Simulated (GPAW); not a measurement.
# How little is enough? Convergence of the optics of InP

Aim: the k-mesh of the sum at mesh points that the static response and the spectrum of InP need.

Method: DFT, PBE, plane-wave PAW (GPAW data sets), scalar-relativistic, RPA, optical limit, in GPAW 26.7.0.

Most raw output is cut from this account.

The database entry behind the starting cell differs from later determinations by our own check (0.1 to 0.3 % short, probably kX units), so it need not match the best structure at ambient conditions.

## (1) Set-up

It takes space group F-43m (No. 216, cubic). Conventional cell: a = 5.861 Å, b = 5.861 Å, c = 5.861 Å, α = 90.00°, β = 90.00°, γ = 90.00°. Nearest to In lie 4 P at 2.54 Å. Nearest to P lie 4 In at 2.54 Å. Farther neighbours are not listed.

## (2) Ground state

First the ground state: is it a metal or has it a gap?

Contents of gs.py:

```python
from ase import Atoms
from ase.dft.bandgap import bandgap
from gpaw import GPAW, PW, FermiDirac

atoms = Atoms(['In', 'P'],
              cell=[[0.000000000000, 2.930500000000, 2.930500000000],
                    [2.930500000000, 0.000000000000, 2.930500000000],
                    [2.930500000000, 2.930500000000, 0.000000000000]],
              scaled_positions=[[0.000000000000, 0.000000000000, 0.000000000000],
                                [0.750000000000, 0.750000000000, 0.750000000000]],
              pbc=[True, True, True])
atoms.calc = GPAW(mode=PW(550), xc='PBE', kpts={'size': (7, 7, 7), 'gamma': True},
                  occupations=FermiDirac(0.05), maxiter=150, txt='gs.txt')
print('energy (eV)', atoms.get_potential_energy())
print('Fermi level (eV)', atoms.calc.get_fermi_level())
print('valence electrons', atoms.calc.get_number_of_electrons())
print('gap (eV)', bandgap(atoms.calc, output=None)[0])
print('direct gap (eV)', bandgap(atoms.calc, direct=True, output=None)[0])
atoms.calc.write('gs.gpw')
```

Command:

```bash
$ OMP_NUM_THREADS=1 python gs.py
```

Wall time 9.3 s (1 thread of Arm Neoverse V1, shared host); peak memory 0.15 GiB.

There is a gap, 0.71 eV on this mesh (points off the mesh can give less), so no carriers' term is needed.

## (3) Bands for the response

At the fixed density, many empty bands are solved on the mesh of the response, since the spectrum sums over them.

Contents of nscf.py:

```python
from ase.dft.bandgap import bandgap
from gpaw import GPAW, FermiDirac

calc = GPAW('gs.gpw').fixed_density(kpts={'size': (12, 12, 12), 'gamma': True}, nbands=44, convergence={'bands': 38},
                                    occupations=FermiDirac(0.001), txt='nscf.txt')
print('gap (eV)', bandgap(calc, output=None)[0])
print('direct gap (eV)', bandgap(calc, direct=True, output=None)[0])
print('top band over the Fermi level (eV)', min(calc.get_eigenvalues(kpt=k)[37] for k in range(len(calc.get_ibz_k_points()))) - calc.get_fermi_level())
calc.write('full.gpw', mode='all')
```

Command:

```bash
$ OMP_NUM_THREADS=1 python nscf.py
```

The job ended after 2.2 min (1 thread; peak memory 0.25 GiB).

## (4) Dielectric function, RPA

Transitions between filled and empty bands, summed over the zone, give the optical response, so mesh, band count and broadening shape it.

The induced potential is part of this response.

Contents of df.py:

```python
from gpaw.response.df import DielectricFunction

df = DielectricFunction('full.gpw', frequencies={'type': 'nonlinear', 'domega0': 0.03, 'omega2': 8},
                        ecut=70,
                        eta=0.12,
                        nbands=38,
                        txt='df.txt')
for direction in ['x']:
    df.get_dielectric_function(xc='RPA', direction=direction, filename=f'df_{direction}.csv')
```

Command:

```bash
$ OMP_NUM_THREADS=1 python df.py
```

Wall time 16 s (1 thread); peak memory 0.3 GiB.

The Im ε, E ∥ x has structure finer than the step of the table below, so its rows give means over 0.25 eV, whole bins alone (the curve runs from 0 to 14.0 eV). Peaks (eV: height): 0.716: 3.41, 2.470: 10.1, 3.098: 11.1, 4.290: 16.9.

Sum at mesh points, not converged in k; values under the direct gap are tails of Lorentzian lines. Im ε, E ∥ x against photon energy; means over each step:

photon energy (eV), Im ε, E ∥ x and a bar:
```
     0.25        0.2 
     0.50        1.1 ##
     0.75        2.6 #####
     1.00        1.0 #
     1.25        1.5 ##
     1.50        3.1 ######
     1.75        2.3 ####
     2.00        4.3 ########
     2.25        5.4 ##########
     2.50        9.1 #################
     2.75        7.5 ##############
     3.00        9.5 ##################
     3.25        8.5 ################
     3.50        8.2 ###############
     3.75        9.6 ##################
     4.00       12.4 #######################
     4.25       15.8 ##############################
     4.50       14.2 ###########################
     4.75       14.7 ############################
     5.00       11.0 #####################
     5.25        7.9 ###############
     5.50        7.1 #############
     5.75        7.3 ##############
     6.00        6.6 ############
     6.25        7.5 ##############
     6.50        5.9 ###########
     6.75        4.3 ########
     7.00        3.8 #######
     7.25        3.5 ######
     7.50        3.0 #####
     7.75        2.7 #####
     8.00        2.6 #####
     8.25        2.5 ####
     8.50        2.3 ####
     8.75        2.2 ####
     9.00        1.6 ###
     9.25        1.5 ##
     9.50        1.4 ##
     9.75        1.5 ###
    10.00        1.5 ##
    10.25        1.2 ##
    10.50        1.1 ##
    10.75        0.9 #
    11.00        0.8 #
    11.25        0.8 #
    11.50        0.7 #
    11.75        0.6 #
    12.00        0.6 #
    12.25        0.5 #
    12.50        0.5 #
    12.75        0.5 #
    13.00        0.6 #
    13.25        0.5 #
    13.50        0.5 
    13.75        0.4
```

## (5) K-mesh of the sum at mesh points

A plain sum over mesh points converges slowly, because sharp features of the joint density of states are sampled at few places.

df.py is that of step 4.

Each run of this series follows a band step on its own mesh, and only the first axis is run.

```
k-mesh of the sum at mesh points  electronic dielectric constant ε∞, mean over x, y and z (by symmetry where fewer were run)  against the last (%)  curve against the last (%)     time  memory (GiB)
                           5×5×5                                                                                       26.93               +159.61                        79.8     24 s          0.29
                           6×6×6                                                                                       19.68                +89.66                        52.2     36 s          0.29
                           7×7×7                                                                                       15.93                +53.57                        36.5     45 s          0.29
                           9×9×9                                                                                        12.6                +21.45                        26.2     73 s           0.3
                        10×10×10                                                                                       11.83                +14.04                        21.5     96 s           0.3
                        12×12×12                                                                                          11                 +6.06                        12.0  2.5 min           0.3
                        14×14×14                                                                                       10.63                 +2.42                        10.1  3.6 min          0.31
                        17×17×17                                                                                       10.38                 +0.00                         0.0  5.6 min          0.32
```

The curve's departure is the area between Im ε of a run and of the last, over the area under the last, as far as both reach. Times are for 1 thread of Arm Neoverse V1, shared host, the bands' step included.

The Im ε has structure finer than the step of the table below, so its rows give means over 0.5 eV, whole bins alone (the curve runs from 0 to 14.0 eV). Peaks (eV: height): 5×5×5 0.72: 44.0, 2.47: 31.8, 4.24: 38.1; 10×10×10 0.72: 5.72, 1.63: 5.39, 2.43: 9.77, 3.30: 10.2, 4.24: 22.3, 5.08: 15.3; 17×17×17 2.82: 10.4, 4.33: 18.0.

The runs together. Im ε against photon energy; means over each step:

```
photon energy (eV)  5×5×5  10×10×10  17×17×17
               0.5   16.8      2.28     0.597
               1.0   11.9      1.80      1.35
               1.5   2.17      3.01      2.10
               2.0   9.94      4.16      3.70
               2.5   22.3      8.15      7.87
               3.0   3.58      8.39      9.39
               3.5   7.90      8.27      7.78
               4.0   22.8      14.0      12.5
               4.5   17.9      12.5      16.3
               5.0   6.48      12.6      9.27
               5.5   3.85      8.03      8.41
               6.0   7.40      6.25      6.97
               6.5   3.20      5.43      5.52
               7.0   3.80      4.05      3.89
               7.5   5.42      3.26      3.06
               8.0   2.99      2.55      2.62
               8.5   3.22      2.10      2.21
               9.0   1.75      1.83      1.80
               9.5   1.17      1.59      1.46
              10.0  0.830      1.25      1.35
              10.5  0.673      1.09      1.11
              11.0   1.39     0.883     0.876
              11.5  0.665     0.739     0.719
              12.0  0.638     0.573     0.592
              12.5  0.601     0.564     0.530
              13.0  0.510     0.518     0.539
              13.5  0.426     0.479     0.484
```

The last two runs still differ by 2.4 %, so the k-mesh of the sum at mesh points isn't converged to 1 % within this series. The curve still moves by 10 % between the last two runs.

## (6) Outcome

- k-mesh of the sum at mesh points: not converged (10.38, 5.6 min)

**Reading.**  Not converged here: k-mesh of the sum at mesh points. The cheapest run is off by 159.6 %. The other settings weren't varied here. Convergence concerns the numerics only. Excitons and phonon-assisted transitions are missing; PBE gaps are as a rule too small, which pulls the onset down and ε∞ up. Spin-orbit coupling is left out although heavy atoms are present. In the base run the sum runs over mesh points 0.15 Å⁻¹ apart with no interpolation, so peaks are partly noise of the mesh; over so small a direct gap single mesh points weigh heavily, so ε∞, n and their changes from run to run can be far off.

[Machine, clock and banner lines and Python warnings are left out of the logs.]

[Logs are printed without paths, hosts, clocks, repeated set-up lines and the standing remarks that a program may print on its own settings, such as how far it seeks lower states.]

[Hosts, paths, dates, database ids (printed as entryN), source tags and the programs' standing remarks are cut or masked in the printed files.]
